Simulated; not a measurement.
# The complex Be_Al-H in AlP (F-43m) at charge 0, part 2 of 2

Wanted: the geometry of Be_Al-H at charge 0 in AlP (F-43m), and the states that it brings. We take a cell of 64 host atoms with 1 Be put on a site of the host and 1 H added.

Plane-wave PAW DFT, PBE; relaxation and single points of a defect supercell.

So far. Step 2 (Relaxing the atoms, PBE): Neighbours of the added atoms: H65: P8 1.43, Be57 1.88, P31 2.98 Å.

## Step 3: Levels and charges at this geometry

Level of this step: plane-wave PAW DFT, PBE; single point of a neutral defect supercell on the structure relaxed with PBE.

The relaxed structure is kept and the sampling changed to a 2×2×2 shifted mesh. This run also reports how far each state near the gap is spread.

The sampling is now a 2×2×2 shifted mesh.

The input, q0.point/input.yaml:

```yaml
crystal:
  checkpoint: "../q0.relax_smeared.run"
  host: checkpoint
basis:
  ecutwfc: 420
  xc_grid: 2
hamiltonian:
  xc: pbe
kpoints:
  mp_grid: { grid: [2, 2, 2], shift: [0.5, 0.5, 0.5] }
scf:
  occupations: { method: fermi_dirac, width: 0.01 }
  max_iter: 60
output:
  forces: true
  eigenvalues: true
  charged_corrections:
    epsilon: 8.12
    static_epsilon: 10.38
    defect_position: [0.5, 0.5, 0.5]
  eigenstates: { localisation: true }
  populations: true
  band_densities: [{ bands: [v1, v1] }, { bands: [c1, c1] }]
  write_density: true
  write_potential: true
  volumetric_format: npy
checkpoint:
  read: "../q0.relax_smeared.run"
  write: "../q0.point.run"
  compress: false
  write_wavefunctions: false
  write_every: 100000
```

Run with:

```bash
dft run input.yaml --threads 4 --pin off --max-ram 7536MiB --backend cpu --events-out ev --progress --plain --runs-dir out
```

Numbers of over 12 decimals in the logs are rounded to 6 here.

Output:

```text
[...]
crystal.checkpoint: the structure is that of <dir>, a `relax` run, at its step 9: its result, under pbe at a charge of 0 e; 65 atoms read, 0 with a starting moment; crystal.structure_sha256 for this input is
[...]
Crystal: 65 atoms, lattice volume = 1336.253 Å³
Basis set: ecut = 420 eV, 26001 PW (Γ), exchange–correlation on 150×150×150 points (8 copies of the dense FFT grid, shifted against one another)
Bands: 193, of which v1, the nominal top of the filled ones, is band 128 counted from 1 (127 counted from 0)
Symmetry: 1 space group operations
[...]
k-points: 4 of 8 (time reversal used)
[...]
SCF iter   6: F=-40992.086383 eV  HF=-40992.086383 eV  |F-HF|=3.17e-8  |Δ(HF+E_count)|=   1.18e-6  Δρ=1.74e-6  dr2=5.70e-8  ethr=3.91e-11  ⟨swp⟩=14.2  Hψ=6721  notcnv=0
SCF 1 converged in 6 iterations: F = -40992.086383 eV  dr2 = 5.70e-8
[...]
SCF converged after 6 iterations
Free energy (F): -40992.086383 eV
[...]
Internal energy: -40992.086383 eV  (E = F + TS)
E sigma→0 (E₀):  -40992.086383 eV
Fermi energy:    5.657161 eV
[...]
--- Forces (eV/Å), atoms counted from 1 ---
  atom   1  Al     0.00380482     0.00348031    -0.00324753
  atom   2  Al     0.00760263     0.00192533    -0.00147898
  [... 5 atoms left out ...]
  atom   8  P     -0.02837153    -0.02939611     0.02919738
  [... 18 atoms left out ...]
  atom  27  Al    -0.00365158     0.00121882    -0.00620993
  atom  28  Al    -0.00315416     0.00581345    -0.00103329
  [... 2 atoms left out ...]
  atom  31  P     -0.00450503    -0.00491985     0.00536859
  [... 10 atoms left out ...]
  atom  42  Al     0.00577118     0.00106923     0.00379707
  [... 1 atom left out ...]
  atom  44  Al     0.00083494     0.00569333     0.00357435
  [... 1 atom left out ...]
  atom  46  P     -0.00517598    -0.00504058     0.00418255
  [... 6 atoms left out ...]
  atom  53  P     -0.00512337    -0.00426645     0.00558127
  [... 3 atoms left out ...]
  atom  57  Be    -0.03018283    -0.02953979     0.02951132
  [... 7 atoms left out ...]
  atom  65  H      0.09859735     0.09779091    -0.09700777
  max |Σ_I F_I| component: 3.40e-5 eV/Å
--- Band table (eV) ---
[...]
[... further k-points left out ...]
--- Löwdin populations: 65 sites ---
  site symbol       q [e]
     0     Al      2.6039
     1     Al      2.6038
  [... 5 atoms left out ...]
     7      P      5.1048
  [... 18 atoms left out ...]
    26     Al      2.6051
    27     Al      2.6051
  [... 2 atoms left out ...]
    30      P      5.5980
  [... 10 atoms left out ...]
    41     Al      2.6051
  [... 1 atom left out ...]
    43     Al      2.6051
  [... 1 atom left out ...]
    45      P      5.5981
  [... 6 atoms left out ...]
    52      P      5.5981
  [... 3 atoms left out ...]
    56     Be      0.6364
  [... 7 atoms left out ...]
    64      H      1.0653
  spilling = 0.008368 (of n_electrons = 256.000000)
--- Band densities, each state counted as filled ---
  window                                       electrons  max residual (eV)  cut levels
  bands: [v1, v1]                               2.000000             1.7e-9           1
  bands: [c1, c1]                               2.000000             1.1e-4           0
```

Wall time 71 s (4 threads of Arm Neoverse V2, shared host); peak memory 4.4 GiB; 4.6 min of CPU time.

Under PBE at a 2×2×2 shifted mesh the largest force component on this structure is 0.10 eV/Å.

From eigenstates.tsv, first k-point; energies on the run's zero. The participation number counts the atoms that a state is spread over, of 65; bands count from 0.

```
spin  band  energy (eV)  occupation  participation  largest share on  share
both   122        4.101        2.00           52.0               P31   0.04
both   123        4.300        2.00           46.9               P64   0.04
both   124        4.301        2.00           46.9               P64   0.04
both   125        4.324        2.00           45.0               P16   0.03
both   126        4.602        2.00           50.0               P31   0.03
both   127        4.602        2.00           50.0               P46   0.03
both   128        6.734        0.00           57.6              Be57   0.05
both   129        6.875        0.00           61.1               Al3   0.02
both   130        6.875        0.00           61.1               Al2   0.02
both   131        7.340        0.00           27.8                P8   0.10
both   132        7.510        0.00           61.3              Al33   0.02
```

Under PBE at the first k-point of a 2×2×2 shifted mesh, the highest filled state is spread over 50 of 65 atoms, and the lowest empty one, 2.13 eV above it, is spread over 58 of 65 atoms.

Valence electrons by atom (Löwdin), nearest atoms first, with the excess over far atoms of the same element, which can also hold differences between inequivalent host sites (the log counts sites from 0):

| atom | distance from the centre (Å) | electrons | excess |
| --- | --- | --- | --- |
| Be57 | 0.59 | 0.636 | - |
| H65 | 1.29 | 1.065 | - |
| P46 | 2.28 | 5.598 | 0.260 |
| P31 | 2.28 | 5.598 | 0.260 |
| P53 | 2.29 | 5.598 | 0.260 |
| P8 | 2.71 | 5.105 | -0.233 |
| Al42 | 3.84 | 2.605 | 0.001 |
| Al27 | 3.84 | 2.605 | 0.001 |

Smooth density of the highest filled band in the ac plane at fractional y = 0.500, through the centre, with atoms of Al and Be within 0.45 Å of it.

Values in units of 1e-3 Å⁻³, 13 rows by 16 columns, each cell a mean:
```
0.6 1.2 0.7 0.2 0.1 0.4 0.3 0.1 0.6 1.3 0.8 0.2 0.1 0.3 0.2 0.1
0.5 1.3 1.5 0.7 0.7 1.9 1.3 0.3 0.4 1.2 1.7 0.9 0.7 1.7 1.1 0.2
0.0 0.3 1.0 0.9 0.7 1.6 0.8 0.1 0.0 0.3 1.3 1.0 0.8 1.7 0.8 0.1
0.0 0.2 0.2 0.2 0.5 1.4 0.8 0.2 0.1 0.2 0.2 0.2 0.4 1.1 0.5 0.1
0.4 1.3 0.9 0.2 0.9 2.3 2.1 0.7 0.6 1.8 0.9 0.2 0.8 1.6 1.6 0.7
0.9 2.0 1.1 0.2 0.1 0.5 1.3 1.2 2.2 3.6 1.4 0.2 0.1 0.4 1.3 1.1
0.2 0.8 0.3 0.1 0.0 0.1 0.2 0.3 0.8 1.3 0.4 0.1 0.0 0.1 0.3 0.2
0.7 1.6 1.2 0.4 0.1 0.2 0.1 0.1 0.7 1.5 1.7 0.8 0.3 1.0 0.7 0.2
0.1 0.6 1.3 0.9 0.5 0.7 0.3 0.1 0.2 0.8 2.3 1.7 0.9 2.2 1.4 0.3
0.0 0.1 0.5 0.3 0.2 0.5 0.2 0.0 0.0 0.1 0.7 0.5 0.3 0.9 0.4 0.1
0.1 0.4 0.3 0.1 0.6 1.3 0.9 0.3 0.2 0.6 0.4 0.2 0.7 1.3 0.9 0.3
0.8 1.7 1.0 0.2 0.3 0.8 1.5 1.0 0.9 2.0 1.3 0.2 0.3 0.9 1.6 1.0
0.5 1.1 0.5 0.1 0.0 0.1 0.8 0.6 0.5 1.2 0.5 0.1 0.0 0.2 0.9 0.6
```
Columns run along a (11.0 Å), rows up along c (11.0 Å). Atoms in or near the plane, at fractional coordinates: Al at (0.00, 0.00), Al at (0.24, 0.24), Al at (0.00, 0.50), Al at (0.26, 0.75), Al at (0.50, 0.00), Al at (0.75, 0.25), Be at (0.53, 0.53), Al at (0.75, 0.75).

Smooth density of the lowest empty band in the ac plane at fractional y = 0.500, through the centre, with atoms of Al and Be within 0.45 Å of it.

Values in units of 1e-2 Å⁻³, 13 rows by 16 columns, each cell a mean:
```
0.1 0.1 0.0 0.0 0.0 0.0 0.1 0.1 0.1 0.1 0.0 0.0 0.0 0.0 0.1 0.1
0.1 0.1 0.1 0.1 0.1 0.0 0.0 0.0 0.1 0.1 0.1 0.1 0.1 0.0 0.0 0.1
0.0 0.0 0.1 0.1 0.0 0.0 0.0 0.0 0.0 0.0 0.1 0.1 0.1 0.0 0.0 0.0
0.0 0.1 0.2 0.2 0.1 0.1 0.1 0.0 0.1 0.2 0.2 0.1 0.1 0.2 0.1 0.0
0.1 0.3 0.4 0.4 0.2 0.1 0.1 0.0 0.2 0.7 0.7 0.2 0.1 0.1 0.1 0.0
0.2 0.3 0.2 0.1 0.1 0.1 0.4 0.7 0.5 0.8 0.6 0.2 0.0 0.1 0.1 0.1
0.1 0.1 0.0 0.0 0.0 0.1 0.6 2.1 2.3 0.3 0.1 0.0 0.0 0.0 0.1 0.1
0.1 0.1 0.1 0.1 0.0 0.0 0.2 0.8 0.9 0.3 0.1 0.0 0.0 0.0 0.0 0.1
0.1 0.1 0.1 0.1 0.1 0.1 0.0 0.1 0.1 0.1 0.1 0.1 0.0 0.0 0.0 0.0
0.0 0.1 0.1 0.1 0.0 0.1 0.1 0.0 0.0 0.1 0.2 0.1 0.0 0.1 0.0 0.0
0.1 0.2 0.5 0.3 0.1 0.1 0.1 0.0 0.1 0.2 0.4 0.3 0.1 0.1 0.1 0.0
0.2 0.4 0.4 0.2 0.1 0.1 0.1 0.1 0.2 0.4 0.3 0.2 0.0 0.1 0.1 0.1
0.1 0.2 0.1 0.1 0.0 0.1 0.1 0.1 0.1 0.3 0.1 0.1 0.0 0.1 0.1 0.1
```
Columns run along a (11.0 Å), rows up along c (11.0 Å). Atoms in or near the plane, at fractional coordinates: Al at (0.00, 0.00), Al at (0.24, 0.24), Al at (0.00, 0.50), Al at (0.26, 0.75), Al at (0.50, 0.00), Al at (0.75, 0.25), Be at (0.53, 0.53), Al at (0.75, 0.75).

Valence density in the ac plane at fractional y = 0.500, through the centre, with atoms of Al and Be within 0.45 Å of it. It is the smooth field of the valence electrons, not physical close to the nuclei.

Ten even steps from '0' (0.02 e/Å³) to '9' (0.31 e/Å³), each cell a mean:
```
2355310000135532245421000124542
4665421111245664566532111235665
4455543223455544455543323345554
1234565556654321123456555665422
0013466435653100012356434654210
0002353112542100001354212453100
0012464223642100012355322553100
1123566546754211123577645664311
2345555445555433457776544555432
5566532112345555799863212245665
3565321000123455689742100124664
1254210000012343366521000013541
2355310000012343455421000023552
4565421000113443345432111235665
4455543222223321234554323455554
1234565444332100123566555665422
0013465445531000012466434664210
0012453123531000001354212453100
0012453124542100001355323553100
0123576446653211113466555654311
2345555444555432234555444555432
5565432212345655566543212245665
3565321001135653466421000124664
1254210000124521145320000013541
```
Columns run along a (11.0 Å), rows up along c (11.0 Å). Atoms in or near the plane, at fractional coordinates: Al at (0.00, 0.00), Al at (0.24, 0.24), Al at (0.00, 0.50), Al at (0.26, 0.75), Al at (0.50, 0.00), Al at (0.75, 0.25), Be at (0.53, 0.53), Al at (0.75, 0.75).

From the caveats of place-levels on the PBE run of this state at a 2×2×2 shifted mesh, each cut to its opening words:

- charge 0: its displacements don't fall off away from the defect: farther atoms stand 0.02 Å off the host's places

## Step 4: Outcome

```yaml
charge: 0
total_moment: none, the run has no spin polarisation
energy_gained_in_the_first_finished_relaxation_of_this_state_as_set_up: 6.16 eV, from the start as set up
largest_displacement_from_the_places_given_at_the_start: 0.59 Å
atoms_nearest_to_the_centre: Be 0.59, H 1.29, P 2.28, P 2.28, P 2.29, P 2.71 Å
highest_filled_state_at_the_first_k_point: spread over 50 of 65 atoms
lowest_empty_state_at_the_first_k_point: 2.13 eV above it, spread over 58 of 65 atoms
```

At charge 0 the cell relaxes by 6.16 eV from its start (a figure that depends in part on that start) in its first finished relaxation; after the last one (PBE) atoms stand up to 0.59 Å from the places given at the start; at the first k-point the highest filled state is spread over 50 of 65 atoms and the lowest empty one lies 2.13 eV above it. place-levels (PBE) holds charge 0 at 0 μB. The energy fell by 6.163 eV from the randomly displaced start; against the sites as typed, Be57 ends farthest off, by 0.59 Å, once the mean shift is taken out. What this leaves open: PBE makes the gap too small and tends to spread out bound carriers.

[Logs are printed without paths, hosts, clocks, repeated set-up lines and the standing remarks that a program may print on its own settings, such as how far it seeks lower states.]

[Hosts, paths, dates, database ids (printed as entryN), source tags and the programs' standing remarks are cut or masked in the printed files.]

[A defect's name tells the site on which it was built; relaxed atoms can leave that site.]

[For some hosts the program warned that the k-mesh of the response run may be too coarse for force constants and the static dielectric constant; such warnings are not shown here.]
